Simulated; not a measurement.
**Do the potentials matter for GW? LiPS3 (C2/m) at Γ**

How far do the atomic datasets move the G0W0 levels of LiPS3 (C2/m)?

Main program and level: unnamed code; G0W0 on PBE, plane waves, several kinds of atomic data.

This is a report of a sequence of runs, with most program output left out.

## Step 1: The structure

Symmetry: C2/m, No. 12, monoclinic system. The conventional cell has a = 11.116 Å, b = 7.007 Å, c = 6.525 Å, α = 90.00°, β = 125.57°, γ = 90.00°. Nearest to Li lie 4 S at 2.54 to 2.58 Å. P has 4 S at 1.99 to 2.15 Å nearest. Nearest to S lie 2 P at 2.15 Å. Nearest to S lie 1 P at 2.01 Å and 2 Li at 2.58 Å. S has 1 P at 1.99 Å and 2 Li at 2.54 Å nearest. Farther neighbours and most contacts between anions are not listed.

Geometry: measured cell, ions relaxed with PBE. The runs that relaxed it are not among those shown.

## Step 2: PAW set soft_1 data

G0W0 replaces the xc potential by the self-energy, built once from these orbitals. Only a window of levels is corrected, while the sums run over the empty bands that the input names. This step takes PAW set soft_1 files.

This step: G0W0 on PBE, plane waves, PAW; PAW set soft_1.

input.yaml

```yaml
crystal:
  lattice:
    - [5.5578, -3.5035, 0.0]
    - [5.5578, 3.5035, 0.0]
    - [-3.7957895619, 0.0, 5.3074392707]
  atoms:
    - { symbol: Li, position: [0.7591184309, 0.2408815691, 0.0] }
    - { symbol: Li, position: [0.2408815691, 0.7591184309, 0.0] }
    - { symbol: P, position: [0.1535229576, 0.1535229576, 0.5780140654] }
    - { symbol: P, position: [0.8464770424, 0.8464770424, 0.4219859346] }
    - { symbol: S, position: [0.2240344925, 0.7759655075, 0.5] }
    - { symbol: S, position: [0.7759655075, 0.2240344925, 0.5] }
    - { symbol: S, position: [0.197106774, 0.197106774, 0.3187113102] }
    - { symbol: S, position: [0.802893226, 0.802893226, 0.6812886898] }
    - { symbol: S, position: [0.3227742362, 0.3227742362, 0.940813349] }
    - { symbol: S, position: [0.6772257638, 0.6772257638, 0.059186651] }
kpoints:
  mp_grid: { grid: [2, 2, 2] }
hamiltonian:
  xc: pbe
  pseudopotentials: { kind: paw, paw: { folder: soft_1 } }
scf:
  occupations: { method: fixed }
gw:
  n_empty_bands: 862
  ecut_chi: 150.0
  qp_bands: [v6, c3]
  qp_kpoints: [[0, 0, 0]]
  screening: { model: contour_deformation }
```

Command:

```console
> dft run input.yaml --threads 2 --pin off --max-ram 92160MiB --backend cuda --events-out ev --progress --plain --runs-dir out --devices 1 --max-vram 13GiB
```

Wall time 14 s (1 × NVIDIA H100 80GB HBM3 (shared by 6 runs) with 2 threads of AMD EPYC 7R13 (Zen 3), shared host); peak memory 1.7 GiB.

Numbers from this step:

```yaml
bands_summed: 888
rpa_eps_infinity_on_this_mesh_eigenvalues: 4.588, 4.884, 6.317
plane_waves_in_the_screening_matrix: 873
q_points_in_the_mesh: 8
least_direct_g0w0_gap_on_the_computed_points: 3.512 eV
```

## Step 3: Hard PAW data

This step: G0W0 on PBE, plane waves, PAW.

Edit input.yaml of step 2 so:

```diff
@@ -20,3 +20,3 @@
   xc: pbe
-  pseudopotentials: { kind: paw, paw: { folder: soft_1 } }
+  pseudopotentials: { kind: paw, source: dft }
 scf:
```

Elapsed: 21 s, on 1 × NVIDIA H100 80GB HBM3 (shared by 6 runs) with 2 threads; peak memory 2.5 GiB; 30 s of CPU time.

This step gave:

```yaml
bands_summed: 888
rpa_eps_infinity_on_this_mesh_eigenvalues: 4.590, 4.885, 6.319
plane_waves_in_the_screening_matrix: 873
q_points_in_the_mesh: 8
least_direct_g0w0_gap_on_the_computed_points: 3.505 eV
```

## Step 4: Norm-conserving data

This step: G0W0 on PBE, plane waves, norm-conserving pseudopotentials.

Edit input.yaml of step 3 so:

```diff
@@ -20,3 +20,3 @@
   xc: pbe
-  pseudopotentials: { kind: paw, source: dft }
+  pseudopotentials: { kind: nc }
 scf:
```

Wall time 28 s (1 × NVIDIA H100 80GB HBM3 (shared by 6 runs) with 2 threads); peak memory 3 GiB; 37 s of CPU time.

This step gave:

```
bands summed                                 : 888
RPA ε∞ on this mesh (eigenvalues)            : 4.591, 4.883, 6.318
plane waves in the screening matrix          : 873
least direct G0W0 gap on the computed points : 3.494 eV
```

## Step 5: All-electron data

This step: G0W0 on PBE, plane waves, all-electron datasets made for the crystal.

Edit input.yaml of step 4 so:

```diff
@@ -20,3 +20,3 @@
   xc: pbe
-  pseudopotentials: { kind: nc }
+  pseudopotentials: { kind: all_electron }
 scf:
```

Wall time 1.7 min (1 × NVIDIA H100 80GB HBM3 (shared by 6 runs) with 2 threads); peak memory 8.8 GiB; 2 min of CPU time.

Numbers from this step:

* bands summed: 928
* RPA ε∞ on this mesh (eigenvalues): 4.588, 4.886, 6.316
* plane waves in the screening matrix: 873
* least direct G0W0 gap on the computed points: 3.494 eV

## Step 6: The levels at Γ

PBE levels at Γ, in eV from the top filled level at Γ, which need not be the valence top:

```csv
band,PAW set soft_1,hard PAW,norm-conserving,all-electron
v6,-1.440,-1.443,-1.446,-1.442
v5,-1.382,-1.383,-1.385,-1.384
v4,-0.796,-0.797,-0.799,-0.796
v3,-0.529,-0.530,-0.533,-0.529
v2,-0.434,-0.435,-0.438,-0.435
v1,0.000,0.000,0.000,0.000
c1,2.112,2.110,2.102,2.114
c2,2.663,2.662,2.662,2.665
c3,2.961,2.959,2.953,2.965
```

G0W0 levels at Γ, in eV from the top filled level at Γ, which need not be the valence top:

```
band  PAW set soft_1  hard PAW  norm-conserving  all-electron
  v6          -1.430    -1.433           -1.439        -1.435
  v5          -1.445    -1.449           -1.453        -1.446
  v4          -0.777    -0.780           -0.784        -0.779
  v3          -0.485    -0.486           -0.492        -0.487
  v2          -0.392    -0.394           -0.397        -0.395
  v1           0.000     0.000            0.000         0.000
  c1           3.512     3.505            3.494         3.494
  c2           4.029     4.022            4.017         4.015
  c3           4.475     4.468            4.461         4.450
```

Times are wall times on 1 × NVIDIA H100 80GB HBM3 (shared by 6 runs) with 2 threads of AMD EPYC 7R13 (Zen 3), shared host, good to a factor of about two.

| data | cutoff (eV) | plane waves | electrons | time | host memory (GiB) |
| --- | --- | --- | --- | --- | --- |
| PAW set soft_1 | 420 | 3981 | 52.0 | 14 s | 1.7 |
| hard PAW | 780 | 10177 | 52.0 | 21 s | 2.5 |
| norm-conserving | 1034 | 15597 | 52.0 | 28 s | 3.0 |
| all-electron | 2805 | 69737 | 132.0 | 1.7 min | 8.8 |

## Step 7: What came out

- PAW set soft_1: direct gap at Γ 3.51 eV (start 2.11 eV)
- hard PAW: direct gap at Γ 3.51 eV (start 2.11 eV)
- norm-conserving: direct gap at Γ 3.49 eV (start 2.10 eV)
- all-electron: direct gap at Γ 3.49 eV (start 2.11 eV)
- settings: 2×2×2 mesh, 862 empty bands, screening to 150 eV

**Reading.** Against the all-electron run, the direct G0W0 gap at Γ differs by +0.02 eV (PAW set soft_1), +0.01 eV (hard PAW) and +0.001 eV (norm-conserving), and the starting gap by −0.002, −0.004 and −0.01 eV. The largest difference in any level is +0.03 eV, for c3 on PAW set soft_1 data. All runs share mesh, empty bands and screening cutoff, which are modest; harder data converge more slowly in bands, so part of the differences is basis error.

[Paths, hosts, dates, memory and timing lines, banners, echoed tables and standing remarks are left out of the program output.]

[Logs are printed without paths, hosts, clocks, repeated set-up lines and the standing remarks that a program may print on its own settings, such as how far it seeks lower states.]

[Runs of the session that timed out or met a known fault of the program may be left out.]

[Cells called generated may have been cut or substituted from an entry of the Crystallography Open Database or the Materials Project.]

[Hosts, paths, dates, database ids (printed as entryN), source tags and the programs' standing remarks are cut or masked in the printed files.]
